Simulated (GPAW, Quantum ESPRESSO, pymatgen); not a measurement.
## RbAu: is the PBEsol cell converged?

The experiment: a structure determination of RbAu (Zeitschrift fuer Anorganische und Allgemeine Chemie 619 1095 1993; from the Crystallography Open Database) gives coordinates of symmetry Pm-3m and, in the standard setting, a = 4.0980 Å, at 293 K. Of 1 other database entry left by a screen for date, conditions and known doubts (one for each paper, copies merged, outliers from papers on other subjects dropped), 1 agrees within 0.3 % on the edges; its volume differs by +0.7 %. The calculations give a static lattice, without the thermal and zero-point expansion that the measured cell holds, so a cell somewhat smaller than measured can be the better one. Before PBEsol is judged against this, how far do numerical settings move its result?

Calculated with Quantum ESPRESSO 7.5; plane-wave DFT, scalar-relativistic, without spin-orbit coupling; levels PBEsol, program as each step says.

### Step 1. Starting point

Symmetry: Pm-3m, No. 221, cubic system. Conventional cell: a = 4.098 Å, b = 4.098 Å, c = 4.098 Å, α = 90.00°, β = 90.00°, γ = 90.00°. Nearest to Rb lie 8 Au at 3.55 Å. Nearest to Au lie 8 Rb at 3.55 Å. Farther neighbours are not listed.

As a file:

```cif
data_structure
_symmetry_space_group_name_H-M 'Pm-3m'
_symmetry_Int_Tables_number 221
_cell_length_a 4.0980
_cell_length_b 4.0980
_cell_length_c 4.0980
_cell_angle_alpha 90.000
_cell_angle_beta 90.000
_cell_angle_gamma 90.000
_cell_volume 68.82
loop_
_atom_site_label
_atom_site_type_symbol
_atom_site_symmetry_multiplicity
_atom_site_Wyckoff_symbol
_atom_site_fract_x
_atom_site_fract_y
_atom_site_fract_z
_atom_site_occupancy
Rb1 Rb 1 b 0.50000 0.50000 0.50000 1
Au1 Au 1 a 0.00000 0.00000 0.00000 1
```

### Step 2. PBEsol, the base run (Quantum ESPRESSO, GBRV 1.5 ultrasoft)

PBEsol is the base level; it sets the cell against which the other runs are read. The cutoff is 544 eV.

File pw.in:

```
&control
  calculation = 'vc-relax'
  pseudo_dir = './'
  outdir = './tmp'
  disk_io = 'none'
  tstress = .true.
  tprnfor = .true.
  forc_conv_thr = 3.89e-04
  etot_conv_thr = 1.0e-4
  nstep = 60
/
&system
  ibrav = 0
  nat = 2
  ntyp = 2
  ecutwfc = 40
  ecutrho = 240
  occupations = 'smearing'
  smearing = 'fd'
  degauss = 0.00367
/
&electrons
  conv_thr = 1.0e-08
  mixing_beta = 0.4
  electron_maxstep = 120
/
&ions
/
&cell
  press_conv_thr = 0.15
/
ATOMIC_SPECIES
  Rb 85.468 rb_pbesol_v1.uspp.F.UPF
  Au 196.967 au_pbesol_v1.uspp.F.UPF
CELL_PARAMETERS angstrom
  4.09800000 0.00000000 0.00000000
  0.00000000 4.09800000 0.00000000
  0.00000000 0.00000000 4.09800000
ATOMIC_POSITIONS crystal
  Rb 0.50000000 0.50000000 0.50000000
  Au 0.00000000 0.00000000 0.00000000
K_POINTS automatic
  8 8 8 0 0 0
```

Command:

```bash
> OMP_NUM_THREADS=1 mpirun -n 4 pw.x -nk 4 -in pw.in > pw.x.log
```

What it wrote:

```text
Program PWSCF v.7.5 starts

     This program is part of the open-source Quantum ESPRESSO suite
     for quantum simulation of materials; please cite
         "P. Giannozzi et al., J. Phys.:Condens. Matter 21 395502 (2009);
         "P. Giannozzi et al., J. Phys.:Condens. Matter 29 465901 (2017);
         "P. Giannozzi et al., J. Chem. Phys. 152 154105 (2020);
          URL
     in publications or presentations arising from this work. More details at

     Parallel version (MPI & OpenMP), running on       4 processor cores
     Number of MPI processes:                 4
     Threads/MPI process:                     1

     MPI processes distributed on     1 nodes
     1931737 MiB available memory on the printing compute node when the environment starts

     Current dimensions of program PWSCF are:
     Max number of different atomic species (ntypx) = 10
     Max number of k-points (npk) =  40000
     Max angular momentum in pseudopotentials (lmaxx) =  4
     Message from routine setup:
     using ibrav=0 with symmetry is DISCOURAGED, use correct ibrav instead

     K-points division:     npool     =       4
     Subspace diagonalization in iterative solution of the eigenvalue problem:
     a serial algorithm will be used

     G-vector sticks info
     --------------------
     sticks:   dense  smooth     PW     G-vecs:    dense   smooth      PW
     Sum        1137     761    241                29039    15895    2777

     Using Slab Decomposition

     bravais-lattice index     =            0
     lattice parameter (alat)  =       7.7441  a.u.
     unit-cell volume          =     464.4217 (a.u.)^3
     number of atoms/cell      =            2
     number of atomic types    =            2
     number of electrons       =        20.00
     number of Kohn-Sham states=           14
     kinetic-energy cutoff     =      40.0000  Ry
     charge density cutoff     =     240.0000  Ry
     scf convergence threshold =      1.0E-08
     mixing beta               =       0.4000
     number of iterations used =            8  plain     mixing
     energy convergence thresh.=      1.0E-04
     force convergence thresh. =      3.9E-04
     press convergence thresh. =      1.5E-01
     Exchange-correlation= SLA  PW   PSX  PSC
                           (   1   4  10   8   0   0   0)
     nstep                     =           60

     celldm(1)=   7.744098  celldm(2)=   0.000000  celldm(3)=   0.000000
     celldm(4)=   0.000000  celldm(5)=   0.000000  celldm(6)=   0.000000

     crystal axes: (cart. coord. in units of alat)
               a(1) = (   1.000000   0.000000   0.000000 )
               a(2) = (   0.000000   1.000000   0.000000 )
               a(3) = (   0.000000   0.000000   1.000000 )

     reciprocal axes: (cart. coord. in units 2 pi/alat)
               b(1) = (  1.000000  0.000000  0.000000 )
               b(2) = (  0.000000  1.000000  0.000000 )
               b(3) = (  0.000000  0.000000  1.000000 )

     PseudoPot. # 1 for Rb read from file:
     ./rb_pbesol_v1.uspp.F.UPF
     Pseudo is Ultrasoft + core correction, Zval =  9.0
     Generated by new atomic code, or converted to UPF format
     Using radial grid of  881 points,  6 beta functions with:
                l(1) =   0
                l(2) =   0
                l(3) =   1
                l(4) =   1
                l(5) =   2
                l(6) =   2
     Q(r) pseudized with  8 coefficients,  rinner =    1.900   1.900   1.900
                                                       1.900   1.900

     PseudoPot. # 2 for Au read from file:
     ./au_pbesol_v1.uspp.F.UPF
     Pseudo is Ultrasoft + core correction, Zval = 11.0
     Generated by new atomic code, or converted to UPF format
     Using radial grid of  985 points,  7 beta functions with:
                l(1) =   0
                l(2) =   0
                l(3) =   1
                l(4) =   1
[...]
Q(r) pseudized with  6 coefficients,  rinner =    1.900   1.900   1.900
                                                       1.900   1.900   1.900
                                                       1.900

     atomic species   valence    mass     pseudopotential
     Rb                9.00    85.46800     Rb( 1.00)
     Au               11.00   196.96700     Au( 1.00)

     48 Sym. Ops., with inversion, found

   Cartesian axes

     site n.     atom                  positions (alat units)
         1        Rb     tau(   1) = (   0.5000000   0.5000000   0.5000000  )
         2        Au     tau(   2) = (   0.0000000   0.0000000   0.0000000  )

     number of k points=    35  Fermi-Dirac smearing, width (Ry)=  0.0037
     [... k-point list left out ...]

     Dense  grid:    29039 G-vectors     FFT dimensions: (  40,  40,  40)

     Smooth grid:    15895 G-vectors     FFT dimensions: (  32,  32,  32)

     Estimated max dynamical RAM per process >      74.23 MB

     Estimated total dynamical RAM >     275.65 MB

     Check: negative core charge=   -0.000007

     Initial potential from superposition of free atoms

     starting charge      19.4941, renormalised to      20.0000

     negative rho (up, down):  7.189E-02 0.000E+00
     Starting wfcs are   19 randomized atomic wfcs

     total cpu time spent up to now is        1.3 secs
[...]
(   1   4  10   8   0   0   0)

     celldm(1)=   7.744098  celldm(2)=   0.000000  celldm(3)=   0.000000
     celldm(4)=   0.000000  celldm(5)=   0.000000  celldm(6)=   0.000000

     crystal axes: (cart. coord. in units of alat)
               a(1) = (   0.981129   0.000000   0.000000 )
               a(2) = (   0.000000   0.981129   0.000000 )
               a(3) = (   0.000000   0.000000   0.981129 )

     reciprocal axes: (cart. coord. in units 2 pi/alat)
               b(1) = (  1.019234  0.000000  0.000000 )
               b(2) = (  0.000000  1.019234  0.000000 )
               b(3) = (  0.000000  0.000000  1.019234 )

     PseudoPot. # 1 for Rb read from file:
     ./rb_pbesol_v1.uspp.F.UPF
     Pseudo is Ultrasoft + core correction, Zval =  9.0
     Generated by new atomic code, or converted to UPF format
     Using radial grid of  881 points,  6 beta functions with:
[...]
Q(r) pseudized with  8 coefficients,  rinner =    1.900   1.900   1.900
                                                       1.900   1.900

     PseudoPot. # 2 for Au read from file:
     ./au_pbesol_v1.uspp.F.UPF
     Pseudo is Ultrasoft + core correction, Zval = 11.0
     Generated by new atomic code, or converted to UPF format
     Using radial grid of  985 points,  7 beta functions with:
[...]
l(3) =   1
                l(4) =   1
                l(5) =   2
                l(6) =   2
                l(7) =   3
     Q(r) pseudized with  6 coefficients,  rinner =    1.900   1.900   1.900
                                                       1.900   1.900   1.900
                                                       1.900

     atomic species   valence    mass     pseudopotential
     Rb                9.00    85.46800     Rb( 1.00)
     Au               11.00   196.96700     Au( 1.00)

     48 Sym. Ops., with inversion, found

   Cartesian axes

     site n.     atom                  positions (alat units)
         1        Rb     tau(   1) = (   0.4905643   0.4905643   0.4905643  )
         2        Au     tau(   2) = (   0.0000000   0.0000000   0.0000000  )

     number of k points=    35  Fermi-Dirac smearing, width (Ry)=  0.0037
     [... k-point list left out ...]

     Dense  grid:    27609 G-vectors     FFT dimensions: (  40,  40,  40)

     Smooth grid:    14939 G-vectors     FFT dimensions: (  32,  32,  32)

     Estimated max dynamical RAM per process >      71.66 MB

     Estimated total dynamical RAM >     266.41 MB

     Check: negative core charge=   -0.000006

     Initial potential from superposition of free atoms

     starting charge      19.4941, renormalised to      20.0000

[...]
Starting wfcs are   19 randomized atomic wfcs

[...]
per-process dynamical memory:    60.0 Mb

     Self-consistent Calculation

[...]
total energy              =    -167.88492741 Ry
[...]
iteration # 15     ecut=    40.00 Ry     beta= 0.40
     Davidson diagonalization with overlap
     ethr =  1.03E-11,  avg # of iterations =  3.3

[...]
total cpu time spent up to now is       26.1 secs

     total energy              =    -167.88492741 Ry
     estimated scf accuracy    <       0.00000002 Ry

     iteration # 16     ecut=    40.00 Ry     beta= 0.40
     Davidson diagonalization with overlap
     ethr =  1.03E-11,  avg # of iterations =  2.0

[...]
total cpu time spent up to now is       26.3 secs

     total energy              =    -167.88492741 Ry
     estimated scf accuracy    <          9.7E-09 Ry

     iteration # 17     ecut=    40.00 Ry     beta= 0.40
     Davidson diagonalization with overlap
     ethr =  1.03E-11,  avg # of iterations =  2.0

     negative rho (up, down):  7.070E-02 0.000E+00

     total cpu time spent up to now is       26.6 secs

     total energy              =    -167.88492741 Ry
     estimated scf accuracy    <          3.1E-09 Ry

     iteration # 18     ecut=    40.00 Ry     beta= 0.40
     Davidson diagonalization with overlap
     ethr =  1.03E-11,  avg # of iterations =  1.7

     negative rho (up, down):  7.070E-02 0.000E+00

     total cpu time spent up to now is       26.8 secs

     total energy              =    -167.88492741 Ry
     estimated scf accuracy    <          1.1E-09 Ry

     iteration # 19     ecut=    40.00 Ry     beta= 0.40
     Davidson diagonalization with overlap
     ethr =  5.69E-12,  avg # of iterations =  2.0

     negative rho (up, down):  7.070E-02 0.000E+00

     total cpu time spent up to now is       27.1 secs

     End of self-consistent calculation
     [... eigenvalues left out ...]
     the Fermi energy is     6.5859 ev

!    total energy              =    -167.88492741 Ry
     estimated scf accuracy    <          3.2E-11 Ry
     smearing contrib. (-TS)   =      -0.00003330 Ry
     internal energy E=F+TS    =    -167.88489411 Ry

     The total energy is F=E-TS. E is the sum of the following terms:
     one-electron contribution =     -20.41034013 Ry
     hartree contribution      =      23.74245812 Ry
     xc contribution           =     -74.88618693 Ry
     ewald contribution        =     -96.33082517 Ry

     convergence has been achieved in  19 iterations

     negative rho (up, down):  7.070E-02 0.000E+00

     Forces acting on atoms (cartesian axes, Ry/au):

     atom    1 type  1   force =     0.00000000    0.00000000    0.00000000
     atom    2 type  2   force =     0.00000000    0.00000000    0.00000000

     Total force =     0.000000     Total SCF correction =     0.000000

     Computing stress (Cartesian axis) and pressure

     negative rho (up, down):  7.070E-02 0.000E+00
          total   stress  (Ry/bohr**3)                   (kbar)     P=        0.15
   0.00000100   0.00000000   0.00000000            0.15        0.00        0.00
   0.00000000   0.00000100   0.00000000            0.00        0.15        0.00
   0.00000000   0.00000000   0.00000100            0.00        0.00        0.15

     Message from routine punch:
     Nothing written, as per user request (disk_io='none')

     [... timings left out ...]
=------------------------------------------------------------------------------=
   JOB DONE.
=------------------------------------------------------------------------------=
```

It took 29 s on 4 MPI ranks of Intel Xeon 6975P-C (Granite Rapids), shared host; peak memory 0.54 GiB; 1.9 min of CPU time.

Relaxation path:

```
step  energy less that of the first step (eV)  largest force (eV/Å)  volume (Å³)
   1                                   0.0000                0.0000        68.82
   2                                  -0.0013                0.0000        68.54
   3                                  -0.0031                0.0000        68.12
   4                                  -0.0055                0.0000        67.49
   5                                  -0.0081                0.0000        66.55
   6                                  -0.0098                0.0000        65.17
   7                                  -0.0098                0.0000        65.00
   8                                  -0.0099                0.0000        65.00
```

```
conventional cell, symmetrised  before  after  change
                         a (Å)   4.098  4.021  -1.9 %
                         b (Å)   4.098  4.021  -1.9 %
                         c (Å)   4.098  4.021  -1.9 %
              volume (Å³/atom)   34.41  32.50  -5.6 %
```

The relaxed structure:

```
Rb Au
1.0
     4.02067    0.00000    0.00000
     0.00000    4.02067    0.00000
     0.00000    0.00000    4.02067
Rb Au
1 1
Cartesian
  2.0103 2.0103 2.0103
  0.0000 0.0000 0.0000
```

Quantum ESPRESSO ends a cell relaxation with one calculation on a basis chosen anew, whose energy isn't comparable with those of the walk. The program keeps the symmetry of the start, so no distortion to lower symmetry was tested.

Conventional cell: a = 4.0207 Å (-1.89 %); volume 32.499 Å³ an atom.

PBEsol: volume error -5.6 %.

### Step 3. PBEsol, k-mesh 4×4×4

This run takes the base input with another k-mesh, to see whether the cell has converged in Brillouin-zone sampling.

pw.in, as its differences from that of step 2:

```diff
@@ -42,2 +42,2 @@
 K_POINTS automatic
-  8 8 8 0 0 0
+  4 4 4 0 0 0
```

What it wrote:

```text
[banner, memory and clock lines left out]
Program PWSCF v.7.5 starts

          URL

     Message from routine setup:
     using ibrav=0 with symmetry is DISCOURAGED, use correct ibrav instead

     G-vector sticks info

     bravais-lattice index     =            0
     lattice parameter (alat)  =       7.7441  a.u.
     unit-cell volume          =     464.4217 (a.u.)^3
     number of atoms/cell      =            2
[...]
Computing stress (Cartesian axis) and pressure

     negative rho (up, down):  7.066E-02 0.000E+00
          total   stress  (Ry/bohr**3)                   (kbar)     P=        0.21
[...]
0.00000000   0.00000144   0.00000000            0.00        0.21        0.00
   0.00000000   0.00000000   0.00000144            0.00        0.00        0.21

     Message from routine punch:
     Nothing written, as per user request (disk_io='none')

     [... timings left out ...]
[key lines of the parts left out:]
!    total energy              =    -167.88244983 Ry
the Fermi energy is     6.5178 ev
convergence has been achieved in  23 iterations
```

Elapsed: 22 s, on 4 MPI ranks; peak memory 0.5 GiB.

Conventional cell: a = 4.0302 Å (-1.65 %); volume 32.731 Å³ an atom.

PBEsol, k-mesh 4×4×4: volume error -4.9 %, against -5.6 % for PBEsol; the edges move by 0.24 % at most.

### Step 4. PBEsol, cutoff 735 eV

This run takes the base input with another plane-wave cutoff, for wavefunctions and density alike. Stress converges more slowly with the basis than energy does, so cells feel a low cutoff first.

pw.in, as its differences from that of step 3:

```diff
@@ -15,4 +15,4 @@
   ntyp = 2
-  ecutwfc = 40
-  ecutrho = 240
+  ecutwfc = 54
+  ecutrho = 324
   occupations = 'smearing'
@@ -42,2 +42,2 @@
 K_POINTS automatic
-  4 4 4 0 0 0
+  8 8 8 0 0 0
```

What it wrote:

```text
[banner, memory and clock lines left out]
Program PWSCF v.7.5 starts

          URL

     Message from routine setup:
     using ibrav=0 with symmetry is DISCOURAGED, use correct ibrav instead

     G-vector sticks info

     bravais-lattice index     =            0
     lattice parameter (alat)  =       7.7441  a.u.
     unit-cell volume          =     464.4217 (a.u.)^3
     number of atoms/cell      =            2
[...]
Computing stress (Cartesian axis) and pressure

     negative rho (up, down):  6.717E-02 0.000E+00
          total   stress  (Ry/bohr**3)                   (kbar)     P=        0.02
[...]
0.00000000   0.00000011   0.00000000            0.00        0.02        0.00
   0.00000000   0.00000000   0.00000011            0.00        0.00        0.02

     Message from routine punch:
     Nothing written, as per user request (disk_io='none')

     [... timings left out ...]
[key lines of the parts left out:]
!    total energy              =    -167.88511207 Ry
the Fermi energy is     6.5866 ev
convergence has been achieved in  19 iterations
```

Wall time 51 s (4 MPI ranks); peak memory 0.73 GiB; 3.4 min of CPU time.

Conventional cell: a = 4.0206 Å (-1.89 %); volume 32.496 Å³ an atom.

PBEsol, cutoff 735 eV: volume error -5.6 %, against -5.6 % for PBEsol; the edges move by 0.00 % at most.

### Step 5. PBEsol, k-mesh 6×6×6

This run takes the base input with another k-mesh, to see whether the cell has converged in Brillouin-zone sampling.

pw.in, as its differences from that of step 4:

```diff
@@ -15,4 +15,4 @@
   ntyp = 2
-  ecutwfc = 54
-  ecutrho = 324
+  ecutwfc = 40
+  ecutrho = 240
   occupations = 'smearing'
@@ -42,2 +42,2 @@
 K_POINTS automatic
-  8 8 8 0 0 0
+  6 6 6 0 0 0
```

What it wrote:

```text
[banner, memory and clock lines left out]
Program PWSCF v.7.5 starts

          URL

     Message from routine setup:
     using ibrav=0 with symmetry is DISCOURAGED, use correct ibrav instead

     G-vector sticks info

     bravais-lattice index     =            0
     lattice parameter (alat)  =       7.7441  a.u.
     unit-cell volume          =     464.4217 (a.u.)^3
     number of atoms/cell      =            2
[...]
Computing stress (Cartesian axis) and pressure

     negative rho (up, down):  7.070E-02 0.000E+00
          total   stress  (Ry/bohr**3)                   (kbar)     P=        0.21
[...]
0.00000000   0.00000141   0.00000000            0.00        0.21        0.00
   0.00000000   0.00000000   0.00000141            0.00        0.00        0.21

     Message from routine punch:
     Nothing written, as per user request (disk_io='none')

     [... timings left out ...]
[key lines of the parts left out:]
!    total energy              =    -167.88469401 Ry
the Fermi energy is     6.5830 ev
convergence has been achieved in  19 iterations
```

The job ended after 26 s (4 MPI ranks; peak memory 0.52 GiB; 1.7 min of CPU time).

Conventional cell: a = 4.0211 Å (-1.88 %); volume 32.510 Å³ an atom.

PBEsol, k-mesh 6×6×6: volume error -5.5 %, against -5.6 % for PBEsol; the edges move by 0.01 % at most.

[end of part 1 of 2]

[Logs are printed without paths, hosts, clocks, repeated set-up lines and the standing remarks that a program may print on its own settings, such as how far it seeks lower states.]

[Hosts, paths, dates, database ids (printed as entryN), source tags and the programs' standing remarks are cut or masked in the printed files.]

[Quantum ESPRESSO's closing line is left out.]
